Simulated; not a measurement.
# Charge state −3 of N_i (6-fold void) in AlN (F-43m), part 2 of 2

How does the lattice of AlN (F-43m) respond to N_i (6-fold void) at charge −3, and which states lie at the filling edge? The model is a cell of 54 host atoms with 1 N put in.

Plane-wave PAW DFT, r2SCAN; relaxation and single points of a defect supercell at fixed charge in a uniform background.

So far: The starting structure; Geometry, r2SCAN.

## (3) Single point

Level of this step: plane-wave PAW DFT, r2SCAN; single point of a charged defect supercell on the structure relaxed with r2SCAN.

Defect states can disperse in a cell of this size, so the energy is taken again at a 2×2×2 shifted mesh, on the relaxed structure. This run also reports how far each state near the gap is spread.

The sampling is now a 2×2×2 shifted mesh.

File qm3.point/input.yaml:

```yaml
crystal:
  checkpoint: "../qm3.relax.run"
  host: checkpoint
total_charge: -3
basis:
  ecutwfc: 500
  xc_grid: 2
hamiltonian:
  xc: r2scan
kpoints:
  mp_grid: { grid: [2, 2, 2], shift: [0.5, 0.5, 0.5] }
scf:
  occupations: { method: fermi_dirac, width: 0.01 }
  max_iter: 100
output:
  forces: true
  eigenvalues: true
  charged_corrections:
    epsilon: 4.64
    static_epsilon: 8.52
    defect_position: [0.875, 0.208333, 0.208333]
  eigenstates: { localisation: true }
  populations: true
  band_densities: [{ bands: [v1, v1] }, { bands: [c1, c1] }]
  write_density: true
  write_potential: true
  volumetric_format: npy
checkpoint:
  read: "../qm3.relax.run"
  write: "../qm3.point.run"
  compress: false
  write_wavefunctions: false
  write_every: 100000
```

Launch:

```console
$ dft run input.yaml --threads 4 --pin off --max-ram 7536MiB --backend cpu --events-out ev --progress --plain --runs-dir out
```

Numbers of over 12 decimals in the logs are rounded to 6 here.

Output:

```text
[...]
crystal.checkpoint: the structure is that of <dir>, a `relax` run, at its step 11: its result, under r2scan at a charge of -3 e; 55 atoms read, 0 with a starting moment; crystal.structure_sha256 for this input is
[...]
Crystal: 55 atoms, lattice volume = 563.217 Å³
Basis set: ecut = 500 eV, 14331 PW (Γ), exchange–correlation on 144×144×144 points (8 copies of the dense FFT grid, shifted against one another)
Bands: 167, of which v1, the nominal top of the filled ones, is band 112 counted from 1 (111 counted from 0)
Symmetry: 1 space group operations
[...]
k-points: 4 of 8 (time reversal used)
[...]
SCF iter   7: F=-25417.675073 eV  HF=-25417.675073 eV  |F-HF|=2.48e-9  |Δ(HF+E_count)|=   1.91e-8  Δρ=1.33e-6  dr2=8.99e-9  dr2_τ=1.31e-9  ethr=4.46e-11  ⟨swp⟩=20.2  Hψ=5372  notcnv=0
SCF 1 converged in 7 iterations: F = -25417.675073 eV  dr2 = 8.99e-9
[...]
SCF converged after 7 iterations
Free energy (F): -25417.675073 eV
[...]
Internal energy: -25417.675073 eV  (E = F + TS)
E sigma→0 (E₀):  -25417.675073 eV
Fermi energy:    10.286337 eV
[...]
--- Forces (eV/Å), atoms counted from 1 ---
  atom   1  Al     0.06378090     0.01911936     0.01917245
  atom   2  N     -0.08944755    -0.07739429    -0.07867811
  atom   3  Al     0.09177462    -0.06938677     0.09124121
  [... 3 atoms left out ...]
  atom   7  Al     0.08978802     0.09047824    -0.06812587
  [... 1 atom left out ...]
  atom   9  Al    -0.03897293    -0.03807584    -0.03901966
  [... 28 atoms left out ...]
  atom  38  N     -0.08381663    -0.08378302    -0.08344509
  [... 1 atom left out ...]
  atom  40  N     -0.07750610    -0.07708891    -0.08683919
  [... 2 atoms left out ...]
  atom  43  Al     0.01876743     0.06416078     0.01864206
  atom  44  N     -0.07798492    -0.08961826    -0.07893292
  atom  45  Al    -0.06980451     0.09215646     0.09047590
  [... 9 atoms left out ...]
  atom  55  N     -0.01050949    -0.00980591    -0.01291798
  max |Σ_I F_I| component: 1.04e-1 eV/Å
--- Charged-cell corrections in eV (Makov–Payne, q = -3.000 e, ε = 4.640 of the electrons, 8.520 with the ions) ---
[...]
E_corr1          = +4.884205  (monopole, q²α_M/2εL)
  F Makov-Payne    = n/a  (the rows are of the electrons' constant alone; dft place-levels tells what screens the charge)
[...]
--- Band table (eV) ---
[...]
[... further k-points left out ...]
--- Löwdin populations: 55 sites ---
  site symbol       q [e]
     0     Al      1.9063
     1      N      6.0822
     2     Al      1.8845
  [... 3 atoms left out ...]
     6     Al      1.8845
  [... 1 atom left out ...]
     8     Al      1.8838
  [... 28 atoms left out ...]
    37      N      6.0807
  [... 1 atom left out ...]
    39      N      6.0822
  [... 2 atoms left out ...]
    42     Al      1.9063
    43      N      6.0821
    44     Al      1.8846
  [... 9 atoms left out ...]
    54      N      6.3132
  spilling = 0.009254 (of n_electrons = 224.000000)
--- Band densities, each state counted as filled ---
  window                                       electrons  max residual (eV)  cut levels
  bands: [v1, v1]                               2.000000             1.3e-9           1
  bands: [c1, c1]                               2.000000             1.7e-4           0
```

Elapsed: 48 s, on 4 threads of Arm Neoverse V1, shared host; peak memory 2.5 GiB.

Under r2SCAN at a 2×2×2 shifted mesh the largest force component on this structure is 0.09 eV/Å.

States next to the filling edge at the first k-point, on the run's own zero (eigenstates.tsv). The participation number counts the atoms that a state is spread over, of 55; bands count from 0.

```tsv
spin	band	energy (eV)	occupation	participation	largest share on	share
both	106	6.843	2.00	10.3	N40	0.17
both	107	7.091	2.00	12.1	N16	0.17
both	108	7.091	2.00	12.1	N44	0.16
both	109	9.120	2.00	4.4	N55	0.45
both	110	9.220	2.00	4.7	N55	0.43
both	111	9.221	2.00	4.7	N55	0.43
both	112	11.768	0.00	44.7	Al37	0.03
both	113	11.989	0.00	48.9	Al37	0.04
both	114	11.990	0.00	48.9	Al37	0.04
both	115	12.170	0.00	51.1	N36	0.03
both	116	12.722	0.00	47.4	Al27	0.04
```

Under r2SCAN at the first k-point of a 2×2×2 shifted mesh, the highest filled state is spread over 5 of 55 atoms, and the lowest empty one, 2.55 eV above it, is spread over 45 of 55 atoms.

Valence electrons by atom (Löwdin), nearest atoms first, with the excess over far atoms of the same element, which can also hold differences between inequivalent host sites (the log counts sites from 0):

```tsv
atom	distance from the centre (Å)	electrons	excess
N55	0.92	6.313	0.223
Al45	1.69	1.885	-0.018
Al7	1.69	1.885	-0.018
Al3	1.69	1.885	-0.018
N44	2.03	6.082	-0.008
N40	2.03	6.082	-0.008
N2	2.03	6.082	-0.008
Al9	2.68	1.884	-0.019
```

Smooth density of the highest filled band in the ac plane at fractional y = 0.208, through the centre, with atoms of N within 0.45 Å of it.

Ten steps, logarithmic in the rise over the least value, from '0' (0.00 Å⁻³) to '9' (0.49 Å⁻³), each cell a mean:
```
01100000000000000000000000
00000000000000000000000000
00000000000000000000000000
00000000000000000000000000
00000000000000000000000000
00000000000000000000000000
00000000000000000000000000
00000000000000000000000000
00000000000000000000000000
00000000000000000000000000
00000000000000000000000000
00000000000000000000000000
10000000000000000000000000
11000000000000000110122210
11100000000000000110234542
31110000000000000110256775
53000000000000000000358998
74200000000000000000258999
75200000000000000000136898
64210000000000000000014677
43200000000000000000001345
11000000000000000000000011
11100000000000000000000000
11110000000000000000000000
```
Columns run along a (9.3 Å), rows up along c (9.3 Å). Atoms in or near the plane, at fractional coordinates: N at (0.92, 0.25).

Smooth density of the lowest empty band in the ac plane at fractional y = 0.208, through the centre, with atoms of N within 0.45 Å of it.

Ten steps, logarithmic in the rise over the least value, from '_' (0.01 × 1e-2 Å⁻³) to '@' (2.38 × 1e-2 Å⁻³), each cell a mean:
```
++--::==++**######**++++##%%@@@@@@%%**==++**######**
**++----++**######**++++**%%@@@@@@%%##++==++**######
**++--::==++**##****++==++##%%@@@@%%##**====++**####
**++--::::==++****++==----++**%%%%%%##**--::--++****
++==--::::--====++++==::..::==**####**++--..::--==++
==----==++++++==--------::--==++++++======--------==
--::==**########++----======++++++==--==++++++++++==
==--++##%%%%@@%%%%**----++++********++++**####****++
++--++##%%@@@@@@@@%%++--++****####**++++**########**
**====**%%@@@@@@@@%%**====++**####****====**########
**++--==**%%@@@@@@%%##++--==****##**++==--==++**####
**++--::==**%%%%@@%%##++----==++****++==::..==++****
++==--::::==**##%%##**==::::--====++==--..__..--==++
==--::::----==++++++==----------::------..____..::--
--::::--==++====----::--==++++++--::::::..____..::::
::----==++******++==--==++******++==--::..__..------
--::--++****####**++====++**####****==--::::==++++++
--::::==++**######**==--==**######**++==::--++##**++
::....::==**######**++----++**######**==::::==**##++
..______::==**####**++--..--++**##****==::..::==++==
________..::==**##**++--::::--++****++==::....::::::
::::::::------==++**++======++====++++==----------::
------====++++++++==--==****##**++==--==++++++++====
==::--==++********++--++##%%%%%%##**====++********++
```
Columns run along a (9.3 Å), rows up along c (9.3 Å). Atoms in or near the plane, at fractional coordinates: N at (0.92, 0.25).

Valence density in the ac plane at fractional y = 0.208, through the centre, with atoms of N within 0.45 Å of it. It is the smooth field of the valence electrons, not physical close to the nuclei.

Ten steps, logarithmic in the rise over the least value, from '0' (0.1 e/Å³) to '9' (3.4 e/Å³), each cell a mean:
```
34442101234432101344431002
12332100022322100123321000
01111000001111001111110000
21000012221000112211000122
43200023443100123432100134
55421023555310124554310134
66532113566531124565421134
56542112456542013455431023
34443101244432101344431002
12332100122321000122321000
11111000111111000001110000
21100012221000112210000012
33210023443100123332000123
44421023554310124443222223
45532113566431124554445544
44442112456542113444457775
54332101244432101233468997
74321100123322000112357999
75310000001111000000135799
65310012211000112210003567
54210013433100123432100245
44310023554310124554210124
45431013566531124565420023
45542102456542113455531013
```
Columns run along a (9.3 Å), rows up along c (9.3 Å). Atoms in or near the plane, at fractional coordinates: N at (0.92, 0.25).

From the caveats of place-levels on the r2SCAN run of this state at a 2×2×2 shifted mesh, each cut to its opening words:

- charge −3: it parts from the run at its places by a charge that spreads by about 1.4 Å along one vector (1.3 Å or more is wide), by its potential at epsilon 4.64, taken [...]
- charge −3: its alignment with the host at atomic sites is doubtful: the mean over the far sites moves by +0.0839 eV from their farther parts to their nearer, more than [...]
- charge −3: the far atoms show a dipole or second moment of the defect's charge, for which the correction takes or leaves out 0.204 eV: further moments aren't read, and [...]
- charge −3: its displacements don't fall off away from the defect: farther atoms stand 0.014 Å off the host's places

## (4) Summary of results

```
charge                                                                 : −3
total moment                                                           : none, the run has no spin polarisation
energy gained in the first finished relaxation of this state as set up : 10.12 eV, from the start as set up
largest displacement from the places given at the start                : 0.92 Å
neighbours of N55                                                      : Al 1.75, Al 1.75, Al 1.75, Al 1.75, N 2.41, N 2.41, N 2.41, N 2.42, N 2.42, N 2.42 Å
highest filled state at the first k-point                              : spread over 5 of 55 atoms
lowest empty state at the first k-point                                : 2.55 eV above it, spread over 45 of 55 atoms
```

**Reading.** At charge −3 the cell relaxes by 10.12 eV from its start (a figure that depends in part on that start) in its first finished relaxation; after the last one (r2SCAN) atoms stand up to 0.92 Å from the places given at the start; at the first k-point the highest filled state is spread over 5 of 55 atoms and the lowest empty one lies 2.55 eV above it. place-levels (r2SCAN) holds charge −3 at 0 μB (lowest) and 2 μB (1.44 eV over the lowest), and puts (−2/−3) at 4.34 eV (no change of the lowest state) above the valence top, with a gap of 3.93 eV. The energy fell by 10.122 eV from the randomly displaced start; against the sites as typed, N55 ends farthest off, by 0.92 Å, once the mean shift is taken out. N55 ends 0.92 Å from where it was put, so the defect's name tells the start alone. Against a neutral run at the same places, place-levels reads the difference in charge as wide (1.39 Å where it is widest against the cell, wide from 1.31 Å); the carrier so read can be that of either run. Keep in mind: r2SCAN makes the gap too small and tends to spread out bound carriers.

[Logs are printed without paths, hosts, clocks, repeated set-up lines and the standing remarks that a program may print on its own settings, such as how far it seeks lower states.]

[Hosts, paths, dates, database ids (printed as entryN), source tags and the programs' standing remarks are cut or masked in the printed files.]

[A defect's name tells the site on which it was built; relaxed atoms can leave that site.]

[For some hosts the program warned that the k-mesh of the response run may be too coarse for force constants and the static dielectric constant; such warnings are not shown here.]
